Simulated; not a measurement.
**C (Fd-3m, 2 atoms in the cell): the dielectric response against the k mesh**

Aim: how dense a k mesh do ε∞ and the zone-centre modes of C (Fd-3m, 2 atoms in the cell) need?

Main program and level: unnamed code; DFT LDA, scalar-relativistic, plane waves, PAW; PAW set soft_1.

### Step 1. Set-up

It takes space group Fd-3m (No. 227, cubic). Conventional cell: a = 3.567 Å, b = 3.567 Å, c = 3.567 Å, α = 90.00°, β = 90.00°, γ = 90.00°. Nearest to C lie 4 C at 1.54 Å.

### Step 2. A rough relaxation first

A rough relaxation comes first, because large forces or stress need no tight tolerances yet.

input.yaml reads:

```yaml
crystal:
  lattice:
    - [0.0, 1.78337, 1.78337]
    - [1.78337, 0.0, 1.78337]
    - [1.78337, 1.78337, 0.0]
  atoms:
    - { symbol: C, position: [0.5, 0.5, 0.5] }
    - { symbol: C, position: [0.75, 0.75, 0.75] }
kpoints:
  mp_grid: { grid: [10, 10, 10] }
hamiltonian:
  xc: lda
  pseudopotentials: { kind: paw, paw: { folder: soft_1 }, xc_functional: pbe }
scf:
  occupations: { method: gaussian, width: 0.1 }
output:
  forces: true
  stress: true
  eigenvalues: true
relax:
  adjacent_minimum: "off"
  f_tol: 0.05
  max_steps: 80
  cell: { stress_tol: 0.5 }
```

On the command line:

```bash
$ dft run input.yaml --threads 4 --pin off --max-ram 10240MiB --backend cpu --events-out ev --progress --plain --runs-dir out
```

Numbers of over 12 decimals in the logs are rounded to 6 here.

Log:

```text
The last accepted step is kept in <dir> (removed where the run ends without a failure and the disk answers)
Engine: dft, x86_64-unknown-linux-gnu
Pseudopotentials: kind: paw
Pseudopotential: C, paw, valence charge 4, recommended cutoff 420 eV (normal), soft_1/C.paw
Functional definition: SPW92
  exchange = slater_x
  correlation = pw_c
Crystal: 2 atoms, lattice volume = 11.344 Å³
[...]
--- Relaxed structure (3 steps of the walk, 3 accepted, 1 SCFs on fresh bases) ---
  F+E_penalty+E_count = -485.99037661 eV   max|allowed force component| = 1.850e-16 eV/Å   (the final SCF, on the basis selected at the relaxed cell)
  cell:  # Å, volume = 11.0108 Å³
    - [0, 1.765749, 1.765749]
    - [1.765749, 0, 1.765749]
    - [1.765749, 1.765749, 0]
  atoms:
    - { symbol: C, position: [0.5, 0.5, 0.5] }
    - { symbol: C, position: [0.750000, 0.750000, 0.750000] }
[key lines of the parts left out:]
SCF converged after 7 iterations
Free energy (F): -485.990377 eV
Fermi energy:    15.743074 eV
P = ⅓ Tr σ = -0.0150 GPa (-0.150 kbar)
```

It took 0.76 s on 4 threads of AMD EPYC 7B13 (Zen 3), shared host; peak memory 0.28 GiB.

Step by step:

```tsv
step	energy less that of the first step (eV)	largest force component (eV/Å)	pressure (GPa)	volume (Å³)
1	0.0000	0.0000	-13.21	11.34
2	-0.0128	0.0000	-5.19	11.14
3	-0.0155	0.0000	0.20	11.01
4*	-0.0141	0.0000	-0.01	11.01
```

Relaxation steps marked * repeat the geometry before them on a plane-wave basis chosen anew for their cell, so energy and pressure can jump there.

The run keeps the 48 symmetry operations that it works with, so distortions that break them were not tested.

```tsv
conventional cell, symmetrised	before	after	change
a (Å)	3.567	3.531	-1.0 %
b (Å)	3.567	3.531	-1.0 %
c (Å)	3.567	3.531	-1.0 %
volume (Å³/atom)	5.67	5.51	-2.9 %
```

The relaxed structure:

```xyz
2
Lattice="0.0000 1.7657 1.7657 1.7657 0.0000 1.7657 1.7657 1.7657 0.0000" Properties=species:S:1:pos:R:3 pbc="T T T"
C     1.7657    1.7657    1.7657
C     2.6486    2.6486    2.6486
```

This step gave:

```
pressure          : -0.01498 GPa
gap on the k-mesh : 4.211 eV
volume per atom   : 5.505 Å³
```

In this step the volume went from 5.67 to 5.51 Å³/atom.

### Step 3. Bringing the structure to rest

Harmonic phonons are second derivatives at a point where the forces vanish, and they are wanted at zero stress, so atoms and cell are relaxed first.

input.yaml, the sections that differ from step 2:

```yaml
crystal:
  lattice:
    - [0.0, 1.7657494264, 1.7657494264]
    - [1.7657494264, 0.0, 1.7657494264]
    - [1.7657494264, 1.7657494264, 0.0]
  atoms:
    - { symbol: C, position: [0.5, 0.5, 0.5] }
    - { symbol: C, position: [0.75, 0.75, 0.75] }
kpoints:
  mp_grid: { grid: [12, 12, 12] }
scf:
  occupations: { method: gaussian, width: 0.02 }
relax:
  adjacent_minimum: "off"
  f_tol: 0.005
  max_steps: 80
  cell: { stress_tol: 0.05 }
# hamiltonian, output: as in step 2
```

Log:

```text
[...]
Crystal: 2 atoms, lattice volume = 11.011 Å³
Basis set: ecut = 420 eV, 181 PW (Γ)
Bands: 8, of which v1, the nominal top of the filled ones, is band 4 counted from 1 (3 counted from 0)
Symmetry: 48 space group operations
[...]
k-points: 72 of 1728
[...]
--- Band table (eV; the first three rows and the last of 72) ---
[...]
--- Relaxed structure (1 steps of the walk, 1 accepted, 1 SCFs on fresh bases) ---
[...]
cell:  # Å, volume = 11.0108 Å³
    - [0.0, 1.7657494264, 1.7657494264]
    - [1.7657494264, 0.0, 1.7657494264]
    - [1.7657494264, 1.7657494264, 0.0]
  atoms:
    - { symbol: C, position: [0.500000, 0.500000, 0.500000] }
    - { symbol: C, position: [0.750000, 0.750000, 0.750000] }
[key lines of the parts left out:]
SCF converged after 6 iterations
Free energy (F): -485.990475 eV
Fermi energy:    15.738944 eV
P = ⅓ Tr σ = -0.0214 GPa (-0.214 kbar)
```

It took 0.66 s on 4 threads; peak memory 0.31 GiB; 1.6 s of CPU time.

Little changed from the start: no atom moved by 0.005 Å and no cell edge by 0.1 %.

This step gave:

```yaml
pressure: -0.02143 GPa
gap_on_the_k_mesh: 4.202 eV
```

In this step the volume went from 5.51 to 5.51 Å³/atom.

### Step 4. Tight relaxation

Phonons need small forces and stress, so the relaxation is finished with tight tolerances on 12×12×12 k points.

input.yaml, the sections that differ from step 3:

```yaml
scf:
  occupations: { method: fixed }
output:
  forces: true
  stress: true
  eigenvalues: true
  write_density: true
  write_potential: true
  elf: true
  volumetric_format: npy
relax:
  adjacent_minimum: "off"
  f_tol: 0.001
  max_steps: 60
  cell: { stress_tol: 0.01 }
# crystal, kpoints, hamiltonian: as in step 3
```

Log:

```text
[...]
Crystal: 2 atoms, lattice volume = 11.011 Å³
Basis set: ecut = 420 eV, 181 PW (Γ)
Bands: 8, of which v1, the nominal top of the filled ones, is band 4 counted from 1 (3 counted from 0)
[... 1 set-up line as in the run before ...]
[...]
k-points: 72 of 1728
[...]
P = ⅓ Tr σ = -0.0086 GPa (-0.086 kbar)
--- Band table (eV; the first three rows and the last of 72) ---
[...]
--- Relaxed structure (2 steps of the walk, 2 accepted, 1 SCFs on fresh bases) ---
[...]
cell:  # Å, volume = 11.0105 Å³
    - [0, 1.765733, 1.765733]
    - [1.765733, 0, 1.765733]
    - [1.765733, 1.765733, 0]
  atoms:
    - { symbol: C, position: [0.5, 0.5, 0.5] }
    - { symbol: C, position: [0.750000, 0.750000, 0.750000] }
[key lines of the parts left out:]
SCF converged after 4 iterations
Free energy (F): -485.990476 eV
Fermi energy:    13.638634 eV
```

Wall time 0.68 s (4 threads); peak memory 0.31 GiB; 1.8 s of CPU time.

Little changed from the start: no atom moved by 0.005 Å and no cell edge by 0.1 %.

Numbers from this step:

```yaml
pressure: -0.008562 GPa
```

Valence density in the ac plane of a cell with a along [110], b along [-110] and c along [001] of the cube at fractional y = 0.000, with atoms of C within 0.2 Å of it. It is the smooth field of the valence electrons, not physical close to the nuclei.

Ten even steps from '0' (0.1 e/Å³) to '9' (1.8 e/Å³), each cell a mean:
```
96211489621148
52000145200014
10000011000001
00000000000000
00232100023210
01587310158731
24899632489963
78999987899998
99645799964579
```
Columns run along a (5.0 Å), rows up along c (3.5 Å), edges of the conventional cell, whose origin can differ from the input's. Atoms in or near the plane, at fractional coordinates: C at (0.00, 0.00), C at (0.50, 0.00), C at (0.25, 0.25), C at (0.75, 0.25).

ELF in the ac plane of a cell with a along [110], b along [-110] and c along [001] of the cube at fractional y = 0.000, with atoms of C within 0.2 Å of it. It is the smooth field of the valence electrons, not physical close to the nuclei.

Values, 9 rows by 14 columns, each cell a mean:
```
0.28 0.48 0.44 0.24 0.33 0.48 0.34 0.28 0.48 0.44 0.24 0.33 0.48 0.34
0.57 0.44 0.18 0.05 0.11 0.32 0.52 0.57 0.44 0.18 0.05 0.11 0.32 0.52
0.27 0.16 0.06 0.04 0.05 0.11 0.24 0.27 0.16 0.06 0.04 0.05 0.11 0.24
0.05 0.05 0.10 0.16 0.14 0.08 0.06 0.05 0.05 0.10 0.16 0.14 0.08 0.06
0.03 0.13 0.36 0.51 0.45 0.23 0.07 0.03 0.13 0.36 0.51 0.45 0.23 0.07
0.15 0.35 0.49 0.44 0.45 0.43 0.22 0.15 0.35 0.49 0.44 0.45 0.43 0.22
0.50 0.68 0.52 0.12 0.29 0.67 0.59 0.50 0.68 0.52 0.12 0.29 0.67 0.59
0.60 0.85 0.80 0.47 0.66 0.90 0.74 0.60 0.85 0.80 0.47 0.66 0.90 0.74
0.18 0.64 0.78 0.62 0.71 0.79 0.36 0.18 0.64 0.78 0.62 0.71 0.79 0.36
```
Columns run along a (5.0 Å), rows up along c (3.5 Å), edges of the conventional cell, whose origin can differ from the input's. Atoms in or near the plane, at fractional coordinates: C at (0.00, 0.00), C at (0.50, 0.00), C at (0.25, 0.25), C at (0.75, 0.25).

Electrostatic potential energy in the ac plane of a cell with a along [110], b along [-110] and c along [001] of the cube at fractional y = 0.000, with atoms of C within 0.2 Å of it. With pseudopotentials it is smooth inside the atoms' cores, unlike the true potential.

Ten even steps from '_' (-49 eV) to '@' (15 eV), each cell a mean:
```
..==%%@@@@##::..==%%@@@@##::
##%%@@@@@@@@####%%@@@@@@@@##
@@@@@@@@@@@@@@@@@@@@@@@@@@@@
@@@@@@@@@@@@@@@@@@@@@@@@@@@@
@@@@@@%%%%@@@@@@@@@@%%%%@@@@
@@@@**::==%%@@@@@@**::==%%@@
@@%%--__..**@@@@%%--__..**@@
==**++::--**++==**++::--**++
__--%%%%%%**..__--%%%%%%**..
```
Columns run along a (5.0 Å; values clipped at the 3rd and 97th percentile), rows up along c (3.5 Å), edges of the conventional cell, whose origin can differ from the input's. Atoms in or near the plane, at fractional coordinates: C at (0.00, 0.00), C at (0.50, 0.00), C at (0.25, 0.25), C at (0.75, 0.25).

The forces vanish by symmetry and the pressure is -0.009 GPa, within the tolerances set. The cell now holds 5.51 Å³/atom.

### Step 5. Response on one mesh, 4×4×4

Phonons follow from the second derivative of the energy, found here by linear response.

The response is solved on 4×4×4 k points.

input.yaml, the sections that differ from step 4:

```yaml
crystal:
  lattice:
    - [0.0, 1.765733282, 1.765733282]
    - [1.765733282, 0.0, 1.765733282]
    - [1.765733282, 1.765733282, 0.0]
  atoms:
    - { symbol: C, position: [0.5, 0.5, 0.5] }
    - { symbol: C, position: [0.75, 0.75, 0.75] }
kpoints:
  mp_grid: { grid: [4, 4, 4] }
output:
  eigenvalues: true
phonons:
  method: dfpt
  dielectric: true
  rigid_motions: translations
  field_mesh: kpoints
# hamiltonian, scf: as in step 4
# relax: removed
```

Log:

```text
[...]
Crystal: 2 atoms, lattice volume = 11.010 Å³
Basis set: ecut = 420 eV, 181 PW (Γ), exchange–correlation on 40×40×40 points (8 copies of the dense FFT grid, shifted against one another)
Bands: 8, of which v1, the nominal top of the filled ones, is band 4 counted from 1 (3 counted from 0)
[... 1 set-up line as in the run before ...]
k-points: 18 of 64 (irreducible under 4 space group operations, time reversal used)
[...]
SCF iter   1: F=—  HF=-486.616156 eV  |F-HF|=—  |Δ(HF+E_count)|=         —  Δρ=1.49e-1  dr2=1.74e0  ethr=3.10e-3  ⟨swp⟩=3.8  Hψ=831  notcnv=0  defer=26
[...]
SCF iter   8: F=-485.858070 eV  HF=-485.858070 eV  |F-HF|=3.47e-12  |Δ(HF+E_count)|=  2.47e-10  Δρ=4.43e-7  dr2=6.35e-12  ethr=1.25e-12  ⟨swp⟩=7.1  Hψ=753  notcnv=0
SCF 1 converged in 8 iterations: F = -485.858070 eV  dr2 = 6.35e-12
[...]
NSCF: frozen V_eff on 1 k-points
DFPT response loops at Γ: preconditioner auto → none (the input reference at scf.mixing.eps_inf says where Resta's filter doesn't serve); β = 0.50; Broyden in place of MSR1
WARN: field response: the 4×4×4 k-mesh looks too coarse for the field response at k = (0.0000, 0.0000, 0.0000), direct gap 5.614 eV: take ε∞, Z* and everything formed from them as unconverged in the mesh. The response there varies over an interband length of 1.12 Å as this mesh's differences read it, which a coarse mesh reads short; the mesh's real-space period, 10.0 Å, is under 14 times that, 15.6 Å: field_mesh: auto, beside no phonons.dynamical_quadrupoles, solves it inside a basis that this mesh spans and, under method: fd, where it gets none, on a denser mesh; else type a denser kpoints.mp_grid, and compare
SCF converged after 8 iterations
Free energy (F): -485.858070 eV
[...]
Internal energy: -485.858070 eV  (E = F + TS)
E sigma→0 (E₀):  -485.858070 eV
Fermi energy:    13.671767 eV
[...]
--- Band table (eV; the first three rows and the last of 18) ---
[...]
--- Phonons (Γ-DFPT): 1 representative perturbation + reference, on 18 of 64 k-points (Σ response iterations 3) ---
  k mesh reduced under 4 symmetry operations, with k and −k counted as one. Each operation leaves every solved perturbation unchanged. A smaller set is not considered because the run solves the response to a homogeneous field
  ASR residual: 1.872e-4 → 0.000e0 eV/Å²; symmetrization residual: 5.008e-14 eV/Å²
  ASR residual per site (eV/Å²): 1.87e-4 1.87e-4
  Γ frequencies (cm⁻¹): 0.00 0.00 0.00 1351.14 1351.14 1351.14
  ε∞ (high-frequency dielectric tensor):
        5.315357    -0.000000     0.000000
        0.000000     5.315357     0.000000
        0.000000     0.000000     5.315357
  ε⁰ (static dielectric tensor: ions relaxed, cell fixed):
        5.315357    -0.000000     0.000000
        0.000000     5.315357     0.000000
        0.000000     0.000000     5.315357
  ε⁰ − ε∞ (ionic part):
        0.000000     0.000000    -0.000000
        0.000000     0.000000     0.000000
       -0.000000     0.000000     0.000000
  softest optical mode at Γ: 1351.14 cm⁻¹; the repairs (sum rule, projections) moved no ω² at Γ by more than (2.06 cm⁻¹)²
  Born effective charges Z* (e; rows j = field, columns β = displacement):
    site 0:
         0.00000   -0.00000    0.00000
         0.00000    0.00000   -0.00000
         0.00000    0.00000    0.00000
    site 1:
         0.00000    0.00000    0.00000
         0.00000    0.00000    0.00000
         0.00000   -0.00000    0.00000
  Z* charge neutrality: 2.224e-5 e pre-enforcement
  k-mesh period / interband length: 10.0 Å / 1.12 Å = 8.96 at k = (0.0000, 0.0000, 0.0000), direct gap 5.614 eV — UNDER 14: by this measure the k-mesh is too coarse for the response
  optical modes at Γ without the LO–TO term, one row a degenerate level:
      ω (cm⁻¹)  modes    IR ((D/Å)²/amu)
       1351.14      3             0.0000
  optical modes at Γ + LO–TO along q̂ = [1.0000, 0.0000, 0.0000]:
      ω (cm⁻¹)  modes    IR ((D/Å)²/amu)
       1351.14      3             0.0000
  optical modes at Γ + LO–TO along q̂ = [0.0000, 1.0000, 0.0000]:
      ω (cm⁻¹)  modes    IR ((D/Å)²/amu)
       1351.14      3             0.0000
  optical modes at Γ + LO–TO along q̂ = [0.0000, 0.0000, 1.0000]:
      ω (cm⁻¹)  modes    IR ((D/Å)²/amu)
       1351.14      3             0.0000
```

The job ended after 0.77 s (4 threads; peak memory 0.33 GiB).

A gap read on the k-mesh alone can miss the band edges.

Numbers from this step:

| Item | Value |
| --- | --- |
| gap on the k-mesh | 4.478 eV |
| sum-rule residual before enforcement | 1.87e-4 eV/Å² |
| miss of the charge sum rule | 2.22e-5 e |
| point group | m-3m |
| highest optical mode at the zone centre (no LO-TO term) | 1351 cm⁻¹ |
| lowest optical zone-centre mode | 1351 cm⁻¹ |
| mean high-frequency dielectric constant | 5.315 |
| largest Born charge (third of the trace) | 0 e |
| mean static dielectric constant | 5.315 |
| top of the zone-centre spectrum with the field | 1351 cm⁻¹ |

The optical mode lies at 1351.1 cm⁻¹.

### Step 6. Response on one mesh, 20×20×20

The response is solved on 20×20×20 k points.

Edit input.yaml of step 5 so:

```diff
@@ -9,3 +9,3 @@
 kpoints:
-  mp_grid: { grid: [4, 4, 4] }
+  mp_grid: { grid: [20, 20, 20] }
 hamiltonian:
```

Log:

```text
[...]
Crystal: 2 atoms, lattice volume = 11.010 Å³
Basis set: ecut = 420 eV, 181 PW (Γ), exchange–correlation on 40×40×40 points (8 copies of the dense FFT grid, shifted against one another)
Bands: 8, of which v1, the nominal top of the filled ones, is band 4 counted from 1 (3 counted from 0)
[... 1 set-up line as in the run before ...]
k-points: 1166 of 8000 (irreducible under 4 space group operations, time reversal used)
[...]
ω (cm⁻¹)  modes    IR ((D/Å)²/amu)
       1322.58      3             0.0000
  optical modes at Γ + LO–TO along q̂ = [1.0000, 0.0000, 0.0000]:
      ω (cm⁻¹)  modes    IR ((D/Å)²/amu)
       1322.58      3             0.0000
  optical modes at Γ + LO–TO along q̂ = [0.0000, 1.0000, 0.0000]:
      ω (cm⁻¹)  modes    IR ((D/Å)²/amu)
       1322.58      3             0.0000
  optical modes at Γ + LO–TO along q̂ = [0.0000, 0.0000, 1.0000]:
      ω (cm⁻¹)  modes    IR ((D/Å)²/amu)
       1322.58      3             0.0000
[key lines of the parts left out:]
SCF converged after 8 iterations
Free energy (F): -485.990465 eV
Fermi energy:    13.638623 eV
```

The job ended after 9 s (4 threads; peak memory 0.7 GiB).

This step gave:

```yaml
gap_on_the_k_mesh: 4.181 eV
sum_rule_residual_before_enforcement: 1.62e-5 eV/Å²
miss_of_the_charge_sum_rule: 2.28e-5 e
highest_optical_mode_at_the_zone_centre_no_lo_to_term: 1323 cm⁻¹
lowest_optical_zone_centre_mode: 1323 cm⁻¹
mean_high_frequency_dielectric_constant: 5.764
mean_static_dielectric_constant: 5.764
top_of_the_zone_centre_spectrum_with_the_field: 1323 cm⁻¹
```

The optical mode lies at 1322.6 cm⁻¹.

For the mean high-frequency dielectric constant, step 5 gave 5.32; this run, with k-mesh 20×20×20 and k divisions 20, gives 5.76 (+8 %).

### Step 7. All members side by side

The members are set side by side, also those not shown above.

One cell throughout; the field response is solved on the k mesh of the run itself. The response against the k mesh:

```tsv
k divisions along a1	ε∞	mode 4 T2g (cm⁻¹)
4	5.315	1351
6	5.64	1326
8	5.731	1323
10	5.755	1323
12	5.762	1323
14	5.763	1323
16	5.764	1323
20	5.764	1323
```

### Step 8. Summary of results

| Item | Value |
| --- | --- |
| members | 8 |
| optical mode, 4 k divisions | 1351 cm⁻¹ |
| optical mode, 20 k divisions | 1323 cm⁻¹ |

ε∞ goes from 5.32 at 4 divisions to 5.76 at 20; from 8 divisions on it stays within 1 % of the last value. The highest mode without the field stays within 1 cm⁻¹ of its last value from 8 divisions on. These are harmonic frequencies at zero temperature: anharmonic shifts, linewidths and thermal expansion are left out. The PAW files were made for PBE; the program adapts parts of them to the functional of the run, but their partial waves stay those of PBE, an approximation that was not tested in this session. Only the zone centre was solved, so an instability at another wavevector cannot show here.

[Logs are printed without paths, hosts, clocks, repeated set-up lines and the standing remarks that a program may print on its own settings, such as how far it seeks lower states.]

[Hosts, paths, dates, database ids (printed as entryN), source tags and the programs' standing remarks are cut or masked in the printed files.]
